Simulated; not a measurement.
# A low-energy model for NaFeO2 (R-3m): bands, U and J, part 2 of 2

Wanted: the parameters of a Hubbard-Kanamori model for NaFeO2 (R-3m).

Non-magnetic PBEsol, then constrained RPA, plane waves, PAW.

So far: Starting point; PBEsol bands and orbital weights.

The database entry behind the starting cell differs from later determinations by our own check (an axis about 1.0 % short against later determinations), so it need not match the best structure at ambient conditions.

**3. Constrained RPA: Fe t2g, bands v3 to v1, 6×6×6 mesh, medium accuracy**

Constrained RPA screens the interaction with every transition except those inside the target bands, which a later many-body model would treat itself.

This step: constrained RPA on PBEsol, plane waves, PAW.

input.yaml

```yaml
crystal:
  lattice:
    - [-2.35498977, -2.35498977, -4.4895597]
    - [-2.35498977, -4.4895597, -2.35498977]
    - [-4.4895597, -2.35498977, -2.35498977]
  atoms:
    - { symbol: Na, position: [0.0, 0.0, 0.0] }
    - { symbol: Fe, position: [0.5, 0.5, 0.5] }
    - { symbol: O, position: [0.778, 0.778, 0.778] }
    - { symbol: O, position: [0.222, 0.222, 0.222] }
kpoints:
  mp_grid: { grid: [8, 8, 8] }
hamiltonian:
  xc: pbesol
scf:
  occupations: { method: gaussian, width: 0.08 }
  n_extra_bands: 19
  max_iter: 150
  lower_state_search: "off"
output:
  crpa:
    kmesh: [6, 6, 6]
    target_bands: [v3, v1]
    projections: [{ species: Fe, l: d, shell: 3, orbitals: [dxz, dyz, dxy] }]
  local_orbitals:
    kmesh: [6, 6, 6]
    orbitals: [{ species: Fe, l: d, shell: 3, orbitals: [dxz, dyz, dxy] }]
    window: { bands: [v3, v1] }
    seedname: lo
```

The run is started by

```bash
$ dft run input.yaml --threads 4 --pin off --max-ram 9216MiB --backend cpu --events-out ev --progress --plain --runs-dir out
```

Numbers of over 12 decimals in the logs are rounded to 6 here.

The log of the run:

```text
[...]
Crystal: 4 atoms, lattice volume = 41.917 Å³
Basis set: ecut = 420 eV, 803 PW (Γ)
Bands: 38, of which v1, the nominal top of the filled ones, is band 19 counted from 1 (18 counted from 0)
Symmetry: 12 space group operations
[...]
k-points: 65 of 512
[...]
SCF iter   1: F=—  HF=-7046.637034 eV  |F-HF|=—  |Δ(HF+E_count)|=         —  Δρ=1.96e-2  dr2=1.07e-1  ethr=1.77e-3  ⟨swp⟩=5.6  Hψ=10672  notcnv=0  defer=322
[...]
SCF iter   8: F=-7046.610073 eV  HF=-7046.610073 eV  |F-HF|=2.09e-9  |Δ(HF+E_count)|=   7.13e-8  Δρ=9.98e-6  dr2=2.60e-8  ethr=2.70e-10  ⟨swp⟩=7.4  Hψ=12168  notcnv=0
SCF 1 converged in 8 iterations: F = -7046.610073 eV  dr2 = 2.60e-8
[...]
NSCF: frozen V_eff on 35 k-points
[...]
cRPA screening: q 1/216
cRPA screening: q 2/216
cRPA screening: q 8/216 (q-point 3)
cRPA screening: q 14/216 (q-point 4)
cRPA screening: q 17/216 (q-point 8)
cRPA screening: q 23/216 (q-point 9)
cRPA screening: q 35/216 (q-point 10)
cRPA screening: q 47/216 (q-point 11)
cRPA screening: q 59/216 (q-point 12)
cRPA screening: q 65/216 (q-point 15)
cRPA screening: q 71/216 (q-point 16)
cRPA screening: q 83/216 (q-point 17)
cRPA screening: q 89/216 (q-point 22)
cRPA screening: q 92/216 (q-point 44)
cRPA screening: q 94/216 (q-point 45)
cRPA screening: q 100/216 (q-point 46)
cRPA screening: q 106/216 (q-point 47)
cRPA screening: q 112/216 (q-point 48)
cRPA screening: q 118/216 (q-point 51)
cRPA screening: q 124/216 (q-point 52)
cRPA screening: q 136/216 (q-point 53)
cRPA screening: q 148/216 (q-point 54)
cRPA screening: q 160/216 (q-point 58)
cRPA screening: q 166/216 (q-point 59)
cRPA screening: q 178/216 (q-point 60)
cRPA screening: q 184/216 (q-point 65)
cRPA screening: q 190/216 (q-point 87)
cRPA screening: q 192/216 (q-point 88)
cRPA screening: q 198/216 (q-point 89)
cRPA screening: q 204/216 (q-point 94)
cRPA screening: q 210/216 (q-point 95)
cRPA screening: q 216/216 (q-point 130)
SCF converged after 8 iterations
Free energy (F): -7046.610073 eV
[...]
Internal energy: -7046.593571 eV  (E = F + TS)
E sigma→0 (E₀):  -7046.601822 eV
Entropy (-TS):   -0.016502 eV (-4.125 meV/atom)
Fermi energy:    10.098782 eV
[...]
--- Band table (eV; the first three rows and the last of 65) ---
  k-point 0: bands = [... 15 lower, 7.4933, 9.2239, 9.2239, 10.3290, 12.1273, 12.5600, 12.5600, 16.9726, ... 15 higher]
  k-point 1: bands = [... 15 lower, 7.4113, 9.4440, 9.5130, 10.3179, 12.0301, 12.4444, 12.7795, 17.4038, ... 15 higher]
  k-point 2: bands = [... 15 lower, 7.5689, 9.6317, 9.8206, 10.1792, 11.3700, 12.2870, 14.0489, 17.9150, ... 15 higher]
  k-point 64: bands = [... 15 lower, 7.4616, 9.2276, 9.2276, 10.3453, 12.5840, 12.5840, 13.5668, 15.9682, ... 15 higher]
--- cRPA (band scheme, projected local orbitals): target bands 17..19 (1-based), 3 Wannier function(s), 6×6×6 mesh, 38 bands' worth read of 43 solved, ecut_chi 136.0 eV, v(q+G=0) probe_charge, pair densities all_electron ---
  bands read: the sum over 38 bands ends inside a degenerate multiplet in 6 slots, whose members it reads at an even weight; the widest, k=0: bands 38 to 39 (counted from 1) at 1/2 each
  χ-basis size per q: N_G = 139..158
  window electrons = 5.0000, filled by tetrahedron_uncorrected; constrained ε̄⁻¹(q = 0, 0) head = 0.164468; min gauge Gram eig = 0.6313
  Kanamori averages over each shell's own Wannier functions (sites counted from 0, functions from 1):
    Site 1, 3D, 3 of 5 d orbitals (Wannier functions 1, 2, 3; wannier90's mr 2, 3, 5):
      screened: U = 3.1134 eV, U' = 2.0942 eV, J = 0.4857 eV
      screened, to within: U = 3.3e-3 eV, U' = 3.3e-3 eV, J = 6.4e-4 eV
      bare: V = 19.4281 eV, V' = 18.0129 eV, J = 0.6841 eV
  Hermiticity witness max|P − P†| over intra, direct and exchange elements: 1.78e-15 eV (screened), 7.04e-20 eV (bare)
  Reality witness max|Im| over intra, direct and exchange elements: 5.34e-20 eV (screened), 4.97e-19 eV (bare)
```

Run time: 10 min. Hardware: 4 threads of Arm Neoverse V1, shared host; peak memory 0.64 GiB; 38 min of CPU time.

Numbers from this step:

```yaml
u: 3.113 eV
u_prime_inter_orbital: 2.094 eV
j: 0.4857 eV
bare_v: 19.43 eV
bare_j: 0.6841 eV
stated_bound_on_u: 0.003241 eV
u_over_bare_v: 0.1603
electrons_in_the_window: 5.000
head_of_the_constrained_inverse_dielectric_matrix: 0.1645
least_eigenvalue_of_the_projection_s_overlap: 0.6313
target_functions: 3
bands_in_the_sums: 38
r_m_s_miss_of_the_model_bands: 0.009225 eV
width_of_the_target_bands: 1.187 eV
weight_of_the_projected_orbitals_in_the_window: 0.8829
```

On the Fe t2g shell, screening brings the on-site interaction from 19.4 eV down to U = 3.11 eV.

Kanamori averages over each shell's functions. Crpa shells, by row:

```tsv
site	element	shell	orbitals	U (eV)	U' (eV)	J (eV)	bare V (eV)	bare V' (eV)	bare J (eV)	bound on U (eV)
2	Fe	3D	3	3.113	2.094	0.4857	19.43	18.01	0.6841	0.003241
```

Density-density elements U_iijj, eV. U matrix, by row:

```tsv
orbital	Fe2 dxz	Fe2 dyz	Fe2 dxy
Fe2 dxz	3.113	2.094	2.094
Fe2 dyz	2.094	3.113	2.094
Fe2 dxy	2.094	2.094	3.113
```

Exchange elements U_ijji, eV. J matrix, by row:

```tsv
orbital	Fe2 dxz	Fe2 dyz	Fe2 dxy
Fe2 dxz	-	0.486	0.486
Fe2 dyz	0.486	-	0.486
Fe2 dxy	0.486	0.486	-
```

Projected local orbitals of the target window. Electronic bands along the path, in eV, zero at the Fermi level; # counts the bands kept:

```tsv
point	#1	#2	#3
Γ	-0.87	-0.87	0.23
halfway	-0.87	-0.87	0.25
T	-0.87	-0.87	0.25
halfway	-0.47	-0.22	-0.03
H2	-0.92	-0.07	0.02
jump to H0	-0.92	-0.07	0.02
halfway	-0.80	-0.25	0.03
L	-0.70	-0.40	-0.21
halfway	-0.46	-0.27	0.09
Γ	-0.87	-0.87	0.23
halfway	-0.43	-0.11	-0.03
S0	-0.93	-0.05	0.00
jump to S2	-0.93	-0.05	0.00
halfway	-0.83	-0.30	-0.04
F	-0.80	-0.40	-0.23
halfway	-0.51	-0.28	0.06
Γ	-0.87	-0.87	0.23
```

The same for Kohn-Sham, solved directly:

```tsv
point	#1	#2	#3
Γ	-0.87	-0.87	0.23
T	-0.87	-0.87	0.25
H2	-0.92	-0.07	0.02
H0	-0.92	-0.07	0.02
L	-0.70	-0.40	-0.21
Γ	-0.87	-0.87	0.23
S0	-0.93	-0.05	0.00
S2	-0.93	-0.05	0.00
F	-0.80	-0.40	-0.23
Γ	-0.87	-0.87	0.23
```

The first set of electronic bands as a text plot (rows in eV; labels by their first letter):

```
    0.2 |********                   ******                     **
    0.2 |                          *      *                   *
    0.1 |        *                            **             *
    0.1 |            **  *        *        * *              *
    0.0 |           *  *  *                     ****
    0.0 |         *     *  *     *          *       *
   -0.1 |          *   *                        **         *
   -0.1 |                *      *           *     *
   -0.2 |             *     *  *                     *    *
   -0.2 |         *          **            *   *   *  ****
   -0.3 |          * *    *     ***                       ***
   -0.3 |                  *                 **     *
   -0.4 |        *  *       * **   *                 *  **   *
   -0.4 |                    *              **        **
   -0.5 |         **             **       **
   -0.5 |        *              *  **     *                ** *
   -0.6 |       *   *          *                          *  *
   -0.6 |                           *         *
   -0.7 |      *              *          *               *    **
   -0.7 |      *     *      **       *
   -0.8 |                  *         *                  *      *
   -0.8 |     *           *           * *      *    ****        *
   -0.9 |******       *               **           *            *
   -0.9 |              ***                      ***
         Γ   T        H|H    L         Γ         S|S   F        Γ
```

Onsite levels, by row:

```tsv
orbital	level less Fermi level (eV)
Fe2 dxz	-0.3164
Fe2 dyz	-0.3164
Fe2 dxy	-0.3164
```

Largest distinct elements between sites. Hoppings, by row:

```tsv
from	to	cell	distance (Å)	t (eV)
Fe2 dxz	Fe2 dyz	0 -1 1	3.019	0.1075
Fe2 dyz	Fe2 dyz	2 -2 0	6.037	-0.0752
Fe2 dxz	Fe2 dyz	1 0 -1	3.019	0.0496
Fe2 dxy	Fe2 dxz	1 1 -2	5.229	-0.0215
Fe2 dxz	Fe2 dxz	1 -1 0	3.019	0.0154
Fe2 dxy	Fe2 dxy	1 -1 -1	6.353	-0.0106
Fe2 dyz	Fe2 dyz	-1 1 0	3.019	-0.0106
Fe2 dyz	Fe2 dyz	-2 1 1	5.229	-0.0103
Fe2 dxy	Fe2 dxy	0 1 0	5.59	0.0082
Fe2 dxz	Fe2 dyz	-2 2 0	6.037	0.008
Fe2 dxy	Fe2 dxy	0 -3 3	9.056	-0.0072
Fe2 dxz	Fe2 dyz	2 0 -1	7.034	-0.0037
```

**4. Summary of results**

```json
{
  "Fe t2g": "U 3.11 eV, U′ 2.09 eV, J 0.49 eV, bare V 19.4 eV",
  "method": "constrained RPA on non-magnetic PBEsol, 6×6×6 mesh, static; search for lower states off"
}
```

**Reading.** For Fe t2g, screening cuts the on-site interaction from 19.43 eV to 3.11 eV (16 %), while J goes only from 0.68 eV to 0.49 eV: the monopole is screened far more than the multipoles. U − 2J differs from U′ by +0.05 eV, so the Kanamori relation holds well. U is 2.6 times the width of the target bands. The parent state is non-magnetic and the interaction static (zero frequency); U depends on the window and the orbitals, so it belongs to this model alone. The bands cross the Fermi level under this constraint, which need not be the crystal's state: magnetic order, correlation or a lattice distortion may open a gap. A model of the t2g bands alone assumes low spin; where the ion is high-spin, as for many Cr, Mn, Fe and Co compounds, the eg bands are needed too.

[Paths, hosts, dates, memory and timing lines, banners, echoed tables and standing remarks are left out of the program output.]

[Logs are printed without paths, hosts, clocks, repeated set-up lines and the standing remarks that a program may print on its own settings, such as how far it seeks lower states.]

[Runs of the session that timed out or met a known fault of the program may be left out.]

[Hosts, paths, dates, database ids (printed as entryN), source tags and the programs' standing remarks are cut or masked in the printed files.]
